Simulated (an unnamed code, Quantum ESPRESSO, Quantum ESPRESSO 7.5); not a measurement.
**Work function of Cr(100), 7 layers**

Aim: the work function of each face of Cr(100), 7 layers, and how it moves with functional, pseudopotentials and boundary condition.

Method: plane-wave DFT, PBE, GBRV ultrasoft pseudopotentials (geometry and cross-check by the unnamed code with PAW datasets; geometry under PBE), in Quantum ESPRESSO 7.5.

**Measured values to reproduce.**

“Anisotropic work function of elemental crystals” (2019, arxiv:1902.07811) quotes from earlier work for Cr (polycrystalline sample, no single face): work function, loosely compared (polycrystalline sample, no single face) 4.5 eV.

Report form: the programs' logs are mostly left out.

### 1. The starting structure

The cell holds 7 atoms: 7 Cr. Its edges and angles: a = 2.880 Å, b = 2.880 Å, c = 24.640 Å, α = 90.0°, β = 90.0°, γ = 90.0°. It derives from Cr. Vacuum lies along c.

### 2. Geometry from the unnamed code

The geometry comes first, from a plane-wave PAW code, so that the later runs on this slab share one structure.

input.yaml reads:

```yaml
crystal:
  lattice:
    - [2.88, 0.0, 0.0]
    - [0.0, 2.88, 0.0]
    - [0.0, 0.0, 24.64]
  atoms:
    - { symbol: Cr, position: [0.0, 0.0, 0.3246753247], spin: 2.0 }
    - { symbol: Cr, position: [0.5, 0.5, 0.3831168831], spin: -2.0 }
    - { symbol: Cr, position: [0.0, 0.0, 0.4415584416], spin: 2.0 }
    - { symbol: Cr, position: [0.5, 0.5, 0.5], spin: -2.0 }
    - { symbol: Cr, position: [0.0, 0.0, 0.5584415584], spin: 2.0 }
    - { symbol: Cr, position: [0.5, 0.5, 0.6168831169], spin: -2.0 }
    - { symbol: Cr, position: [0.0, 0.0, 0.6753246753], spin: 2.0 }
magnetization:
  spin_polarized: true
kpoints:
  mp_grid: { grid: [8, 8, 1] }
hamiltonian:
  xc: pbe
scf:
  occupations: { method: fermi_dirac, width: 0.1 }
  convergence: { dr2_threshold: 1.0e-08 }
efield:
  axis: 3
  dipole_correction: true
  ramp_position: 0.97
  ramp_width: 0.04
relax:
  f_tol: 0.01
  constraints: [{ sites: [2, 3, 4] }]
output:
  write_potential: true
  write_density: true
  volumetric_format: npy
```

Launch:

```bash
$ dft run input.yaml --threads 8 --pin off --max-ram 16384MiB --backend cpu --events-out ev --progress --plain --runs-dir out
```

It took 37 s on 8 threads of Arm Neoverse V2, shared host; peak memory 0.99 GiB; 4.7 min of CPU time.

Step by step:

```tsv
step	energy less that of the first step (eV)	largest force component (eV/Å)
1	0.0000	0.4698
2	-0.0299	0.3298
3	-0.0445	0.0998
4	-0.0455	0.0173
5	-0.0456	0.0003
```

Forces are held to the 8 operations that the run works with; a distortion that breaks them can't arise in this run.

The atoms that moved most (Å):

```tsv
atom	dx	dy	dz	length
Cr1	0.000	0.000	0.064	0.064
Cr7	0.000	0.000	-0.064	0.064
Cr6	0.000	0.000	0.033	0.033
Cr2	0.000	0.000	-0.033	0.033
```

The relaxation lowers the energy by 7 meV an atom. Held were the atoms numbered 3, 4 and 5; the forces quoted are those on the free ones.

This step gave:

| Quantity | Value |
| --- | --- |
| free energy | -23641.0940 eV |
| energy at zero smearing | -23641.0319 eV |
| smearing term TS | 0.1241 eV |
| Fermi energy | 5.616 eV |
| magnetization | 3.855 μB |
| absolute magnetization | 12.65 μB |
| site moments | 2.391, -1.414, 1.238, -1.200, 1.238, -1.414, 2.391 μB |
| symmetry operations | 8 |
| work function of the upper face | 3.677 eV |
| work function of the lower face | 3.678 eV |
| dipole along the normal | 4.13e-6 e·Å |

### 3. SCF with pw.x

The work function is the vacuum level less the Fermi level, so the run needs a vacuum wide enough for a flat potential.

Level of this step: plane-wave DFT, PBE, GBRV ultrasoft pseudopotentials (Quantum ESPRESSO 7.5).

scf.in reads:

```
&control
  prefix = 'scf'
  outdir = './out'
  pseudo_dir = './pseudo'
  calculation = 'scf'
  tprnfor = .true.
/
&system
  ibrav = 0
  nat = 7
  ntyp = 2
  ecutwfc = 40
  ecutrho = 200
  occupations = 'smearing'
  smearing = 'mv'
  degauss = 0.02
  nspin = 2
  starting_magnetization(1) = 0.33
  starting_magnetization(2) = -0.33
/
&electrons
  conv_thr = 1e-07
  mixing_beta = 0.4
  electron_maxstep = 120
  mixing_mode = 'local-TF'
/
ATOMIC_SPECIES
  Cr  51.9961  cr_pbe_v1.5.uspp.F.UPF
  Cr2 51.9961  cr_pbe_v1.5.uspp.F.UPF
CELL_PARAMETERS angstrom
  2.88000000000000 0.00000000000000 0.00000000000000
  0.00000000000000 2.88000000000000 0.00000000000000
  0.00000000000000 0.00000000000000 24.64000000000000
ATOMIC_POSITIONS crystal
  Cr  -0.000000000000 0.000000000000 0.327255329895
  Cr2 0.500000000000 0.500000000000 0.381775410052
  Cr  0.000000000000 0.000000000000 0.441558441600
  Cr2 0.500000000000 0.500000000000 0.500000000000
  Cr  0.000000000000 0.000000000000 0.558441558400
  Cr2 0.500000000000 0.500000000000 0.618224599552
  Cr  -0.000000000000 0.000000000000 0.672744679106
K_POINTS automatic
  8 8 1 0 0 0
```

Launch:

```bash
$ OMP_NUM_THREADS=1 mpirun -n 8 pw.x -nk 4 -in scf.in > scf.out
```

Read from the output:

- free energy: -16710.9304 eV
- Fermi energy: 5.633 eV
- magnetization: 3.94 μB
- absolute magnetization: 13.4 μB
- site moments: 2.461, -1.509, 1.341, -1.301, 1.341, -1.509, 2.461 μB

The run needed 23 iterations to bring the estimated error under 1e-07 Ry; the largest force on any atom, held or free, is 0.26 eV/Å. The cell keeps a moment of 3.9 μB; the absolute moment is much larger, so some atoms point against the others, which may be a metastable state.

### 4. Potential by pp.x

The vacuum level is read from the electrostatic potential (plot_num = 11), averaged over planes.

pot.in reads:

```
&inputpp
  prefix = 'scf'
  outdir = './out'
  filplot = 'pot.dat'
  plot_num = 11
/
```

Launch:

```bash
$ OMP_NUM_THREADS=1 mpirun -n 8 pp.x -in pot.in > pot.out
```

Read from the output:

* work function of the upper face: 3.673 eV
* slope of the potential above: 0.001011 eV/Å
* upper vacuum line continued to the top atoms, over the Fermi level: 3.668 eV
* work function of the lower face: 3.673 eV
* slope of the potential below: -6.95e-4 eV/Å
* lower vacuum line continued to the bottom atoms, over the Fermi level: 3.669 eV

The potential energy, planar mean oscillates, so the rows of the table below give means over windows of 1.37 Å about each position, cut where the curve ends. Its maxima inside the range that stand out by 2 % of the span (Å: eV): 8.8: -8.89, 10.2: -6.56, 11.6: -7.04, 13.0: -7.04, 14.5: -6.56, 15.9: -8.89. Its minima: 8.1: -18.3, 9.4: -18.6, 10.8: -18.3, 12.3: -18.4, 13.8: -18.3, 15.3: -18.6, 16.5: -18.3.

Electrostatic potential energy of an electron; zero at the Fermi level. Potential energy, planar mean against z; means over each step:

z (Å), potential energy, planar mean (eV) and a bar from the least value:
```
     0.69        3.7 ##############################
     2.06        3.7 ##############################
     3.43        3.7 ##############################
     4.79        3.6 ##############################
     6.17        3.0 #############################
     7.54       -8.0 ##########
     8.91      -13.8 
    10.28      -12.1 ###
    11.65      -12.4 ##
    13.02      -12.4 ##
    14.39      -12.1 ###
    15.76      -13.8 
    17.12       -7.7 ##########
    18.50        3.0 #############################
    19.86        3.6 ##############################
    21.23        3.7 ##############################
    22.61        3.7 ##############################
    23.98        3.7 ##############################
```

Electrostatic potential energy in the ca plane at fractional y = 0.000, with atoms of Cr within 0.2 Å of it. With pseudopotentials it is smooth inside the atoms' cores, unlike the true potential.

Values in eV, 5 rows by 16 columns, each cell a mean:
```
  3  -5 -67 -19 -11 -70  -8 -19 -67  -4 -33 -55  -2   3   4   4
  3   0  -9  -2  -1  -9  -1  -2  -9   0  -4  -8   1   3   4   4
  3   2  -1   0   0  -1   1   0  -1   0   0  -1   2   3   4   4
  3  -1 -23  -6  -3 -24  -2  -6 -23  -1 -11 -19   0   3   4   4
  3  -7 -86 -26 -16 -90 -12 -26 -86  -6 -44 -71  -3   3   4   4
```
Columns run along c (16.0 Å, from fractional 0.23 to 0.88 of the cell; values clipped at the 3rd and 97th percentile), rows up along a (2.9 Å). Atoms in or near the plane, at fractional coordinates: Cr at (0.33, 0.00), Cr at (0.44, 0.00), Cr at (0.56, 0.00), Cr at (0.67, 0.00).

The vacuum is flat to 1.0 meV/Å, so its level is well defined. Inside the slab the curve depends on the local part of the pseudopotentials; only the vacuum level has a meaning of its own.

### 5. Planar and running averages

average.x takes the planar mean and smooths it over a window of one repeat.

avg.in reads:

```
1
pot.dat
1.0
684
3
2.7212056195
```

Launch:

```bash
$ OMP_NUM_THREADS=1 average.x < avg.in > avg.out
```

Read from the output:

* average.x's running mean inside the slab, on the run's own zero: -6.970 eV
* mean potential by an exact Fourier window inside the slab, on the run's own zero: -6.977 eV

The potential energy (planar mean) oscillates, so the rows of the table below give means over windows of 1.44 Å about each position, cut where the curve ends. Its maxima inside the range that stand out by 2 % of the span (Å: eV): 8.8: -8.76, 10.2: -6.57, 11.6: -6.96, 13.0: -7.04, 14.5: -6.57, 15.9: -8.76. Its minima: 8.1: -18.3, 9.4: -18.6, 10.9: -18.3, 12.3: -18.4, 13.8: -18.4, 15.2: -18.7, 16.6: -18.3.

Electrostatic potential energy of an electron; zero at the Fermi level; window 1.4400 Å. Potential energy against z; means over each step:

```tsv
z (Å)	planar mean (eV)	running mean (eV)
0.72	3.67	3.67
2.16	3.67	3.67
3.60	3.67	3.67
5.04	3.61	3.58
6.48	2.27	1.60
7.92	-11.6	-10.5
9.36	-13.1	-13.2
10.80	-12.6	-12.5
12.24	-12.7	-12.7
13.68	-12.6	-12.6
15.12	-12.9	-13.0
16.56	-12.3	-11.6
18.00	1.68	0.736
19.44	3.58	3.54
20.88	3.67	3.67
22.32	3.67	3.67
23.76	3.67	3.67
```

Where the running mean is not flat inside, average.x's window, rounded to the grid, doesn't match the spacings there.

### 6. Valence density

The density shows how far the electrons spill into the vacuum.

rho.in reads:

```
&inputpp
  prefix = 'scf'
  outdir = './out'
  filplot = 'rho.dat'
  plot_num = 0
/
```

Launch:

```bash
$ OMP_NUM_THREADS=1 mpirun -n 8 pp.x -in rho.in > rho.out
```

Read from the output:

| Item | Value |
| --- | --- |
| electrons by integration | 98.00 e |

The valence density, planar mean oscillates, so the rows of the table below give means over windows of 1.37 Å about each position, cut where the curve ends. Its maxima inside the range that stand out by 2 % of the span (Å: e/Å³): 8.1: 1.73, 9.4: 1.73, 11.0: 1.73, 12.4: 1.74, 13.7: 1.73, 15.3: 1.73, 16.5: 1.73. Its minima: 8.8: 0.623, 10.2: 0.475, 11.6: 0.511, 13.0: 0.511, 14.5: 0.475, 15.9: 0.623.

Mean over planes. Table of valence density, planar mean by z; means over each step:

z (Å), valence density, planar mean (e/Å³) and a bar:
```
     3.43       0.00 
     4.79       0.00 
     6.17       0.02 
     7.54       0.80 ###################
     8.91       1.25 ##############################
    10.28       1.11 ##########################
    11.65       1.14 ###########################
    13.02       1.14 ###########################
    14.39       1.11 ##########################
    15.76       1.25 ##############################
    17.12       0.78 ###################
    18.50       0.02 
    19.86       0.00 
    21.23       0.00
```

Valence density in the ca plane at fractional y = 0.000, with atoms of Cr within 0.2 Å of it. It is the smooth field of the valence electrons, not physical close to the nuclei.

Ten steps, logarithmic in the rise over the least value, from '0' (0 e/Å³) to '9' (12 e/Å³), each cell a mean:
```
00002599843237997322379973234899520000000000
00001367532234665322356642223576310000000000
00001223322222333222233322222332210000000000
00001122222222222222222222222222110000000000
00001122222222222222222222222222110000000000
00001245432223553222235532223454210000000000
00002489742236896322369863224798410000000000
00002699953238998433489973235999620000000000
```
Columns run along c (16.0 Å, from fractional 0.23 to 0.88 of the cell), rows up along a (2.9 Å). Atoms in or near the plane, at fractional coordinates: Cr at (0.33, 0.00), Cr at (0.44, 0.00), Cr at (0.56, 0.00), Cr at (0.67, 0.00).

The density integrates to 98.000 electrons, as the 98 of the input ask.

### 7. Projections on atomic orbitals

Projections on atomic orbitals tell which layers and orbitals hold the states near the zero of energy.

pdos.in reads:

```
&projwfc
  prefix = 'scf'
  outdir = './out'
  filpdos = 'pdos'
  Emin = -2.367
  Emax = 9.633
  DeltaE = 0.1
  ngauss = 0
  degauss = 0.01
/
```

Launch:

```bash
$ OMP_NUM_THREADS=1 mpirun -n 8 projwfc.x -in pdos.in > pdos.out
```

Numbers from this step:

- spilling of the projection: 0.0206

Projected DOS an atom, spin up over height of the atomic layer and energy from the Fermi level. Columns are the atomic layers from the bottom up.

Values in states/eV, 22 rows by 7 columns, each cell a mean:
```
0.39 1.17 0.94 1.39 0.94 1.17 0.39
0.61 0.48 0.31 0.41 0.31 0.48 0.61
0.53 0.28 0.18 0.15 0.18 0.28 0.53
0.76 0.17 0.51 0.14 0.51 0.17 0.76
1.25 0.34 0.78 0.36 0.78 0.34 1.25
1.75 0.41 0.97 0.61 0.97 0.41 1.75
1.22 0.45 1.06 0.66 1.06 0.45 1.22
1.36 0.60 1.20 0.72 1.20 0.60 1.36
1.22 0.56 0.99 0.39 0.99 0.56 1.22
0.70 0.35 0.53 0.28 0.53 0.35 0.70
0.94 0.63 0.85 0.54 0.85 0.63 0.94
0.45 0.43 0.71 0.49 0.71 0.43 0.45
0.20 0.23 0.42 0.29 0.42 0.23 0.20
0.11 0.17 0.18 0.15 0.18 0.17 0.11
0.08 0.09 0.11 0.13 0.11 0.09 0.08
0.06 0.10 0.08 0.05 0.08 0.10 0.06
0.02 0.05 0.05 0.04 0.05 0.05 0.02
0.04 0.08 0.08 0.06 0.08 0.08 0.04
0.01 0.02 0.02 0.02 0.02 0.02 0.01
0.01 0.03 0.04 0.05 0.04 0.03 0.01
0.00 0.01 0.01 0.01 0.01 0.01 0.00
0.00 0.00 0.00 0.00 0.00 0.00 0.00
```
Columns: height of the atomic layer (Å) from 8.06 to 16.6; rows upwards: energy from the Fermi level (eV) from -8.00 to 1.10.

Projected DOS an atom, spin dn over height of the atomic layer and energy from the Fermi level. Columns are the atomic layers from the bottom up.

Ten even steps from '0' (0.00 states/eV) to '9' (1.55 states/eV), each cell a mean:
```
8596958
4131314
1010101
1112111
2424242
3648463
2735372
2837382
1725271
3724273
1434341
0434340
0212120
0101010
0001000
0000000
0000000
0000000
0000000
0000000
0000000
0000000
```
Columns: height of the atomic layer (Å) from 8.06 to 16.6; rows upwards: energy from the Fermi level (eV) from -8.00 to 1.10.

The atomic orbitals miss 2.1 % of the occupied states, so charges and projections are rough.

### 8. Ground state: open boundaries by the effective screening medium

The effective screening medium with bc1 puts vacuum on both sides and removes the images along the normal. The slab must sit about z = 0, symmetry is kept, and the .esm1 file holds the planar potential.

esm.in reads:

```
&control
  prefix = 'esm'
  outdir = './out'
  pseudo_dir = './pseudo'
  calculation = 'scf'
  tprnfor = .true.
/
&system
  ibrav = 0
  nat = 7
  ntyp = 2
  ecutwfc = 40
  ecutrho = 200
  occupations = 'smearing'
  smearing = 'mv'
  degauss = 0.02
  assume_isolated = 'esm'
  esm_bc = 'bc1'
  nspin = 2
  starting_magnetization(1) = 0.33
  starting_magnetization(2) = -0.33
/
&electrons
  conv_thr = 1e-07
  mixing_beta = 0.4
  electron_maxstep = 120
  mixing_mode = 'local-TF'
/
ATOMIC_SPECIES
  Cr  51.9961  cr_pbe_v1.5.uspp.F.UPF
  Cr2 51.9961  cr_pbe_v1.5.uspp.F.UPF
CELL_PARAMETERS angstrom
  2.88000000000000 0.00000000000000 0.00000000000000
  0.00000000000000 2.88000000000000 0.00000000000000
  0.00000000000000 0.00000000000000 24.64000000000000
ATOMIC_POSITIONS crystal
  Cr  -0.000000000000 0.000000000000 -0.172744674606
  Cr2 0.500000000000 0.500000000000 -0.118224594449
  Cr  0.000000000000 0.000000000000 -0.058441562901
  Cr2 0.500000000000 0.500000000000 -0.000000004501
  Cr  0.000000000000 0.000000000000 0.058441553899
  Cr2 0.500000000000 0.500000000000 0.118224595051
  Cr  -0.000000000000 0.000000000000 0.172744674606
K_POINTS automatic
  8 8 1 0 0 0
```

Launch:

```bash
$ OMP_NUM_THREADS=1 mpirun -n 8 pw.x -nk 4 -in esm.in > esm.out
```

Numbers from this step:

| Quantity | Value |
| --- | --- |
| free energy | -16710.9306 eV |
| Fermi energy | -3.672 eV |
| absolute magnetization | 13.39 μB |
| site moments | 2.461, -1.509, 1.341, -1.3, 1.341, -1.509, 2.461 μB |
| vacuum line at the lower end of the cell, over the Fermi level | 3.672 eV |
| vacuum line at the upper end of the cell, over the Fermi level | 3.672 eV |

The potential energy, planar mean oscillates, so the rows of the table below give means over windows of 1.37 Å about each position, cut where the curve ends. Its maxima inside the range that stand out by 2 % of the span (Å: eV): -3.5: -8.89, -2.2: -6.57, -0.7: -7.05, 0.7: -7.05, 2.2: -6.57, 3.5: -8.89. Its minima: -4.2: -18.3, -3.0: -18.6, -1.5: -18.3, 0.0: -18.4, 1.5: -18.3, 3.0: -18.6, 4.2: -18.3.

Electrostatic potential energy of an electron; zero at the Fermi level. Potential energy, planar mean against z; means over each step:

z (Å), potential energy, planar mean (eV) and a bar from the least value:
```
   -11.63        3.7 ##############################
   -10.27        3.7 ##############################
    -8.90        3.7 ##############################
    -7.53        3.6 ##############################
    -6.16        3.0 #############################
    -4.79       -8.0 ##########
    -3.42      -13.8 
    -2.05      -12.1 ###
    -0.68      -12.4 ##
     0.69      -12.4 ##
     2.06      -12.1 ###
     3.43      -13.8 
     4.80       -7.7 ##########
     6.17        3.0 #############################
     7.54        3.6 ##############################
     8.91        3.7 ##############################
    10.28        3.7 ##############################
    11.65        3.7 ##############################
```

The vacuum levels are read from the outermost 0.7 Å of the cell on either side.

The run needed 21 iterations to bring the estimated error under 1e-07 Ry; the largest force on any atom, held or free, is 0.26 eV/Å. The cell keeps a moment of 3.9 μB; the absolute moment is much larger, so some atoms point against the others, which may be a metastable state.

The upper level is 3.672 eV against 3.673 eV from the periodic run.

### 9. SCF with pw.x: PBEsol, PseudoDojo norm-conserving

Next, another level on the same atoms.

Level of this step: plane-wave DFT, PBEsol, PseudoDojo norm-conserving pseudopotentials (Quantum ESPRESSO 7.5).

dojo-pbesol.in reads:

```
&control
  prefix = 'dojo-pbesol'
  outdir = './out'
  pseudo_dir = './pseudo'
  calculation = 'scf'
  tprnfor = .true.
/
&system
  ibrav = 0
  nat = 7
  ntyp = 2
  ecutwfc = 86
  ecutrho = 344
  occupations = 'smearing'
  smearing = 'mv'
  degauss = 0.02
  nspin = 2
  starting_magnetization(1) = 0.33
  starting_magnetization(2) = -0.33
/
&electrons
  conv_thr = 1e-07
  mixing_beta = 0.4
  electron_maxstep = 120
  mixing_mode = 'local-TF'
/
ATOMIC_SPECIES
  Cr  51.9961  Cr.dojo-sr-pbesol-0.4.1-standard.upf
  Cr2 51.9961  Cr.dojo-sr-pbesol-0.4.1-standard.upf
CELL_PARAMETERS angstrom
  2.88000000000000 0.00000000000000 0.00000000000000
  0.00000000000000 2.88000000000000 0.00000000000000
  0.00000000000000 0.00000000000000 24.64000000000000
ATOMIC_POSITIONS crystal
  Cr  -0.000000000000 0.000000000000 0.327255329895
  Cr2 0.500000000000 0.500000000000 0.381775410052
  Cr  0.000000000000 0.000000000000 0.441558441600
  Cr2 0.500000000000 0.500000000000 0.500000000000
  Cr  0.000000000000 0.000000000000 0.558441558400
  Cr2 0.500000000000 0.500000000000 0.618224599552
  Cr  -0.000000000000 0.000000000000 0.672744679106
K_POINTS automatic
  8 8 1 0 0 0
```

Launch:

```bash
$ OMP_NUM_THREADS=1 mpirun -n 8 pw.x -nk 4 -in dojo-pbesol.in > dojo-pbesol.out
```

Read from the output:

```
free energy            : -16930.5348 eV
Fermi energy           : 5.596 eV
magnetization          : 3.98 μB
absolute magnetization : 13.76 μB
site moments           : 2.509, -1.564, 1.383, -1.349, 1.383, -1.564, 2.509 μB
```

### 10. Electrostatic potential

dojo-pbesol.pot.in reads:

```
&inputpp
  prefix = 'dojo-pbesol'
  outdir = './out'
  filplot = 'dojo-pbesol.pot.dat'
  plot_num = 11
/
```

Launch:

```bash
$ OMP_NUM_THREADS=1 mpirun -n 8 pp.x -in dojo-pbesol.pot.in > dojo-pbesol.pot.out
```

Numbers from this step:

```
work function of the upper face                                       : 3.747 eV
slope of the potential above                                          : 6.26e-4 eV/Å
upper vacuum line continued to the top atoms, over the Fermi level    : 3.744 eV
work function of the lower face                                       : 3.747 eV
slope of the potential below                                          : -4.36e-4 eV/Å
lower vacuum line continued to the bottom atoms, over the Fermi level : 3.745 eV
```

The upper face goes from 3.673 eV (PBE, GBRV) to 3.747 eV, a change of +0.074 eV.

(Part 1 of 2 ends here.)

[Logs are printed without paths, hosts, clocks, repeated set-up lines and the standing remarks that a program may print on its own settings, such as how far it seeks lower states.]

[Hosts, paths, dates, database ids (printed as entryN), source tags and the programs' standing remarks are cut or masked in the printed files.]

[Maps of the electrostatic potential energy from the unnamed code leave out the sawtooth potential of an applied field or a dipole correction, so their vacuum need not be flat; planar profiles and work functions include it.]
